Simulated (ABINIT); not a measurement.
**LiBr (Fm-3m): G0W0 in ABINIT against the exchange cutoff**

Aim: move the exchange cutoff of a G0W0 run on LiBr (Fm-3m) over a wide range.

Program: ABINIT 10.8.3. Level of theory: PBE and many-body steps on it, plane waves. Results are calculated unless marked as measured.

## (1) The structure

It takes space group Fm-3m (No. 225, cubic). Conventional cell: a = 5.501 Å, b = 5.501 Å, c = 5.501 Å, α = 90.00°, β = 90.00°, γ = 90.00°. Nearest to Li lie 6 Br at 2.75 Å. Nearest to Br lie 6 Li at 2.75 Å. Farther neighbours and most contacts between anions are not listed.

The cell and positions come from the Crystallography Open Database and are kept as given unless a step says otherwise.

## (2) Screening, 4×4×4 mesh, 36 bands, screening to 130.6 eV

This step: ABINIT 10.8.3; RPA screening on PBE, plane waves, norm-conserving pseudopotentials.

The RPA dielectric matrix is built and inverted for each q.

Contents of run.abi:

```
acell 3*1.0 Angstrom
rprim 
  0.000000000000 2.750650000000 2.750650000000
  2.750650000000 0.000000000000 2.750650000000
  2.750650000000 2.750650000000 0.000000000000
ntypat 2
znucl 3 35
natom 2
typat 1 2
xred 
  0.000000000000 0.000000000000 0.000000000000
  0.500000000000 0.500000000000 0.500000000000
pp_dirpath "pseudos"
pseudos "Li.upf, Br.upf"
ecut 33
ngkpt 4 4 4
nshiftk 1
shiftk 0 0 0
kptopt 1
chksymbreak 0
istwfk *1
occopt 1
irdwfk 1
optdriver 3
nband 36
ecuteps 4.8
inclvkb 2
awtr 1
symchi 1
indata_prefix "in"
outdata_prefix "out"
tmpdata_prefix "tmp"
```

Launch:

```bash
$ OMP_NUM_THREADS=1 mpirun -n 4 abinit run.abi > log
```

What it wrote:

```text
.Version 10.8.3 of ABINIT. v10.8.2 released Aug 2026.

 Symmetries : space group Fm -3 m (#225); Bravais cF (face-center cubic)
[... echo of the input left out ...]
== DATASET  1 ==================================================================
-   mpi_nproc: 4, omp_nthreads: 1 (-1 if OMP is not activated)

--- !DatasetInfo
iteration_state: {dtset: 1, }
dimensions: {natom: 2, nkpt: 8, mband: 36, nsppol: 1, nspinor: 1, nspden: 1, mpw: 2637, }
cutoff_energies: {ecut:  33.0, pawecutdg:  -1.0, }
electrons: {nelect:   1.00000000E+01, charge:   0.00000000E+00, occopt:   1.00000000E+00, tsmear:   1.00000000E-02, }

 SCREENING: Calculation of the susceptibility and dielectric matrices

 Based on a program developped by R.W. Godby, V. Olevano, G. Onida, and L. Reining.
 Incorporated in ABINIT by V. Olevano, G.-M. Rignanese, and M. Torrent.
.Using double precision arithmetic ; gwpc =  8

[... cell and pseudopotentials left out ...]
--------------------------------------------------------------------------------

 ==== K-mesh for the wavefunctions ====
 Number of points in the irreducible wedge :     8
[... list of points left out ...]
 Together with 48 symmetry operations and time-reversal symmetry
 yields    64 points in the full Brillouin Zone.

 ==== Q-mesh for the screening function ====
 Number of points in the irreducible wedge :     8
[... list of points left out ...]
 Together with 48 symmetry operations and time-reversal symmetry
 yields    64 points in the full Brillouin Zone.

 setmesh: FFT mesh size selected  =    25x   25x   25
          total number of points  =        15625

 vcoul_init : cutoff-mode = AUXILIARY_FUNCTION
 q-points for optical limit:   1
     1)      0.000010    0.000020    0.000030

- screening: taking advantage of time-reversal symmetry
- Maximum band index for partially occupied states nbvw = 5
- Remaining bands to be divided among processors   nbcw = 31
- Number of bands treated by each node ~7

 Number of electrons calculated from density =   10.0000; Expected =   10.0000
 average of density, n =  0.035601
 r_s =    1.8857
 omega_plasma =   18.2008 [eV]

 calculating chi0 at frequencies [eV] :
  1    0.000000E+00    0.000000E+00
  2    0.000000E+00    1.820075E+01

--------------------------------------------------------------------------------
  q-point number  1        q = ( 0.000000, 0.000000, 0.000000) [r.l.u.]
--------------------------------------------------------------------------------
[... chi0 elements left out ...]
 For q-point:  0.000010 0.000020 0.000030
  dielectric constant =   3.3371
  dielectric constant without local fields =   3.9480

  Average fulfillment of the sum rule on Im[epsilon] for q-point    1 :     62.81  [%]
[... wings left out ...]
  q-point number  2        q = ( 0.250000, 0.000000, 0.000000) [r.l.u.]
--------------------------------------------------------------------------------
[... chi0 elements left out ...]
  Average fulfillment of the sum rule on Im[epsilon] for q-point    2 :     81.45  [%]

 [... 6 further q-points ...]
```

The job ended after 3.7 s (4 MPI ranks of Arm Neoverse V1, shared host; peak memory 0.46 GiB; 14 s of CPU time).

Numbers from this step:

* ε∞ with local fields, on this mesh, along the program's q direction: 3.337
* the same without local fields: 3.948
* plasma frequency: 18.20 eV
* plane waves in the screening matrix: 137

Local fields lower ε∞ by 15 %. On a Γ-centred mesh this coarse the value itself is usually too large, while a short band sum pulls it down.

## (3) 3.3 Ha

This step: G0W0 on PBE, plane waves, norm-conserving pseudopotentials.

run.abi, as its differences from that of step 2:

```diff
@@ -23,8 +23,15 @@
 irdwfk 1
-optdriver 3
+optdriver 4
 nband 36
+gwcalctyp 0
+ecutsigx 3.3
+symsigma 1
+nkptgw 1
+kptgw 
+  0.0000000000 0.0000000000 0.0000000000
+bdgw 
+  3 9
 ecuteps 4.8
-inclvkb 2
-awtr 1
-symchi 1
+irdscr 1
+ppmodel 1
 indata_prefix "in"
```

What it wrote:

```text
.Version 10.8.3 of ABINIT. v10.8.2 released Aug 2026.

 Symmetries : space group Fm -3 m (#225); Bravais cF (face-center cubic)
[... echo of the input left out ...]
== DATASET  1 ==================================================================
-   mpi_nproc: 4, omp_nthreads: 1 (-1 if OMP is not activated)

--- !DatasetInfo
iteration_state: {dtset: 1, }
dimensions: {natom: 2, nkpt: 8, mband: 36, nsppol: 1, nspinor: 1, nspden: 1, mpw: 2637, }
cutoff_energies: {ecut:  33.0, pawecutdg:  -1.0, }
electrons: {nelect:   1.00000000E+01, charge:   0.00000000E+00, occopt:   1.00000000E+00, tsmear:   1.00000000E-02, }

 SIGMA: Calculation of the GW corrections

 Based on a program developped by R.W. Godby, V. Olevano, G. Onida, and L. Reining.
 Incorporated in ABINIT by V. Olevano, G.-M. Rignanese, and M. Torrent.
.Using double precision arithmetic ; gwpc =  8

[... cell and pseudopotentials left out ...]
--------------------------------------------------------------------------------

 ==== K-mesh for the wavefunctions ====
 Number of points in the irreducible wedge :     8
[... list of points left out ...]
 Together with 48 symmetry operations and time-reversal symmetry
 yields    64 points in the full Brillouin Zone.

 ==== Q-mesh for screening function ====
 Number of points in the irreducible wedge :     8
[... list of points left out ...]
 Together with 48 symmetry operations and time-reversal symmetry
 yields    64 points in the full Brillouin Zone.

 vcoul_init : cutoff-mode = AUXILIARY_FUNCTION
 q-points for optical limit:   1
     1)      0.000010    0.000020    0.000030
 setmesh: FFT mesh size selected  =    25x   25x   25
          total number of points  =        15625

 Number of electrons calculated from density =   10.0000; Expected =   10.0000
 average of density, n =  0.035601
 r_s =    1.8857
 omega_plasma =   18.2008 [eV]

 === KS Band Gaps ===
  >>>> For spin  1
   Minimum direct gap =   4.9381 [eV], located at k-point      :   0.0000  0.0000  0.0000
   Fundamental gap    =   4.9381 [eV], Top of valence bands at :   0.0000  0.0000  0.0000
                                       Bottom of conduction at :   0.0000  0.0000  0.0000
 SIGMA fundamental parameters:
 PLASMON POLE MODEL  1
 number of plane-waves for SigmaX                   65
 number of plane-waves for SigmaC and W             65
 number of plane-waves for wavefunctions          2637
 number of bands                                    36
 number of independent spin polarizations            1
 number of spinorial components                      1
 number of k-points in IBZ                           8
 number of q-points in IBZ                           8
 number of symmetry operations                      48
 number of k-points in BZ                           64
 number of q-points in BZ                           64
 number of frequencies for dSigma/dE                 9
 frequency step for dSigma/dE [eV]                0.25
 number of omega for Sigma on real axis              0
 max omega for Sigma on real axis  [eV]           0.00
 zcut for avoiding poles [eV]                     0.10

 EPSILON^-1 parameters (SCR file):
 dimension of the eps^-1 matrix on file            137
 dimension of the eps^-1 matrix used                65
 number of plane-waves for wavefunctions          2637
 number of bands                                    36
 number of q-points in IBZ                           8
 number of frequencies                               2
 number of real frequencies                          1
 number of imag frequencies                          1

 matrix elements of self-energy operator (all in [eV])

 Perturbative Calculation

--- !SelfEnergy_ee
iteration_state: {dtset: 1, }
kpoint     : [   0.000,    0.000,    0.000, ]
spin       : 1
KS_gap     :    4.938
QP_gap     :    6.917
Delta_QP_KS:    1.978
data: !SigmaeeData |
     Band     E0 <VxcDFT>   SigX SigC(E0)      Z dSigC/dE  Sig(E)    E-E0       E
        3   0.621 -13.199 -16.361   2.279   0.813  -0.230 -13.917  -0.718  -0.097
        4   0.621 -13.199 -16.361   2.279   0.813  -0.230 -13.917  -0.718  -0.097
        5   0.621 -13.199 -16.361   2.279   0.813  -0.230 -13.917  -0.718  -0.097
        6   5.559  -8.498  -3.821  -3.181   0.843  -0.187  -7.238   1.261   6.820
        7  11.140  -8.410  -3.603  -3.355   0.833  -0.200  -7.200   1.211  12.351
        8  11.140  -8.410  -3.603  -3.355   0.833  -0.200  -7.200   1.211  12.351
        9  11.140  -8.410  -3.603  -3.355   0.833  -0.200  -7.200   1.211  12.351

== END DATASET(S) ==============================================================
================================================================================

 -outvars: echo values of variables after computation  --------
           etotal      0.0000000000E+00
            nband          36
             nkpt           8
          spgroup         225
 [... the other variables as echoed above ...]

 Calculation completed.
```

The job ended after 2.1 s (4 MPI ranks; peak memory 0.11 GiB).

This step gave:

```yaml
g0w0_gap_on_the_points_computed: 6.917 eV
starting_gap_on_the_mesh: 4.938 eV
k_of_the_valence_top: 0, 0, 0
k_of_the_conduction_bottom: 0, 0, 0
z_at_the_valence_top: 0.813
z_at_the_conduction_bottom: 0.843
least_direct_g0w0_gap_on_the_computed_points: 6.917 eV
```

## (4) 6.6 Ha

run.abi, as its differences from that of step 3:

```diff
@@ -26,3 +26,3 @@
 gwcalctyp 0
-ecutsigx 3.3
+ecutsigx 6.6
 symsigma 1
```

What it wrote:

```text
.Version 10.8.3 of ABINIT. v10.8.2 released Aug 2026.

 Symmetries : space group Fm -3 m (#225); Bravais cF (face-center cubic)
[... echo of the input left out ...]
== DATASET  1 ==================================================================
-   mpi_nproc: 4, omp_nthreads: 1 (-1 if OMP is not activated)

--- !DatasetInfo
iteration_state: {dtset: 1, }
dimensions: {natom: 2, nkpt: 8, mband: 36, nsppol: 1, nspinor: 1, nspden: 1, mpw: 2637, }
cutoff_energies: {ecut:  33.0, pawecutdg:  -1.0, }
electrons: {nelect:   1.00000000E+01, charge:   0.00000000E+00, occopt:   1.00000000E+00, tsmear:   1.00000000E-02, }

 SIGMA: Calculation of the GW corrections

 Based on a program developped by R.W. Godby, V. Olevano, G. Onida, and L. Reining.
 Incorporated in ABINIT by V. Olevano, G.-M. Rignanese, and M. Torrent.
.Using double precision arithmetic ; gwpc =  8

[... cell and pseudopotentials left out ...]
--------------------------------------------------------------------------------

 ==== K-mesh for the wavefunctions ====
 Number of points in the irreducible wedge :     8
[... list of points left out ...]
 Together with 48 symmetry operations and time-reversal symmetry
 yields    64 points in the full Brillouin Zone.

 ==== Q-mesh for screening function ====
 Number of points in the irreducible wedge :     8
[... list of points left out ...]
 Together with 48 symmetry operations and time-reversal symmetry
 yields    64 points in the full Brillouin Zone.

 vcoul_init : cutoff-mode = AUXILIARY_FUNCTION
 q-points for optical limit:   1
     1)      0.000010    0.000020    0.000030
 setmesh: FFT mesh size selected  =    27x   27x   27
          total number of points  =        19683

 Number of electrons calculated from density =   10.0000; Expected =   10.0000
[...]
number of q-points in BZ                           64
 number of frequencies for dSigma/dE                 9
 frequency step for dSigma/dE [eV]                0.25
 number of omega for Sigma on real axis              0
 max omega for Sigma on real axis  [eV]           0.00
 zcut for avoiding poles [eV]                     0.10

 EPSILON^-1 parameters (SCR file):
 dimension of the eps^-1 matrix on file            137
 dimension of the eps^-1 matrix used               137
 number of plane-waves for wavefunctions          2637
 number of bands                                    36
 number of q-points in IBZ                           8
 number of frequencies                               2
 number of real frequencies                          1
 number of imag frequencies                          1

 matrix elements of self-energy operator (all in [eV])

 Perturbative Calculation

--- !SelfEnergy_ee
iteration_state: {dtset: 1, }
kpoint     : [   0.000,    0.000,    0.000, ]
spin       : 1
KS_gap     :    4.938
QP_gap     :    6.969
Delta_QP_KS:    2.031
data: !SigmaeeData |
     Band     E0 <VxcDFT>   SigX SigC(E0)      Z dSigC/dE  Sig(E)    E-E0       E
        3   0.621 -13.199 -16.738   2.268   0.810  -0.234 -14.229  -1.030  -0.409
        4   0.621 -13.199 -16.738   2.268   0.810  -0.234 -14.229  -1.030  -0.409
        5   0.621 -13.199 -16.738   2.268   0.810  -0.234 -14.229  -1.030  -0.409
        6   5.559  -8.498  -4.151  -3.159   0.842  -0.187  -7.497   1.001   6.560
        7  11.140  -8.410  -3.718  -3.345   0.833  -0.200  -7.288   1.123  12.263
        8  11.140  -8.410  -3.718  -3.345   0.833  -0.200  -7.288   1.123  12.263
        9  11.140  -8.410  -3.718  -3.345   0.833  -0.200  -7.288   1.123  12.263

== END DATASET(S) ==============================================================
================================================================================

 -outvars: echo values of variables after computation  --------
           etotal      0.0000000000E+00
            nband          36
             nkpt           8
          spgroup         225
 [... the other variables as echoed above ...]

 Calculation completed.
```

Elapsed: 2.5 s, on 4 MPI ranks; peak memory 0.11 GiB.

This step gave:

- G0W0 gap on the points computed: 6.969 eV
- starting gap on the mesh: 4.938 eV
- k of the valence top: 0, 0, 0
- k of the conduction bottom: 0, 0, 0
- Z at the valence top: 0.81
- Z at the conduction bottom: 0.842
- least direct G0W0 gap on the computed points: 6.969 eV

(Continued in part 2 of 2.)

[Paths, hosts, dates, memory and timing lines, banners, echoed tables and standing remarks are left out of the program output.]

[Logs are printed without paths, hosts, clocks, repeated set-up lines and the standing remarks that a program may print on its own settings, such as how far it seeks lower states.]

[Runs of the session that timed out or met a known fault of the program may be left out.]

[Hosts, paths, dates, database ids (printed as entryN), source tags and the programs' standing remarks are cut or masked in the printed files.]

[G0W0 gaps are taken among the corrected bands and points alone; a level outside them can change the order at an edge.]

[Where the unnamed code stands beside ABINIT at settings called matched, ABINIT's density can come from a denser mesh and the files from another edition; pairs whose starting gaps differed by over 0.03 eV were left out, so agreement reads better than it is.]
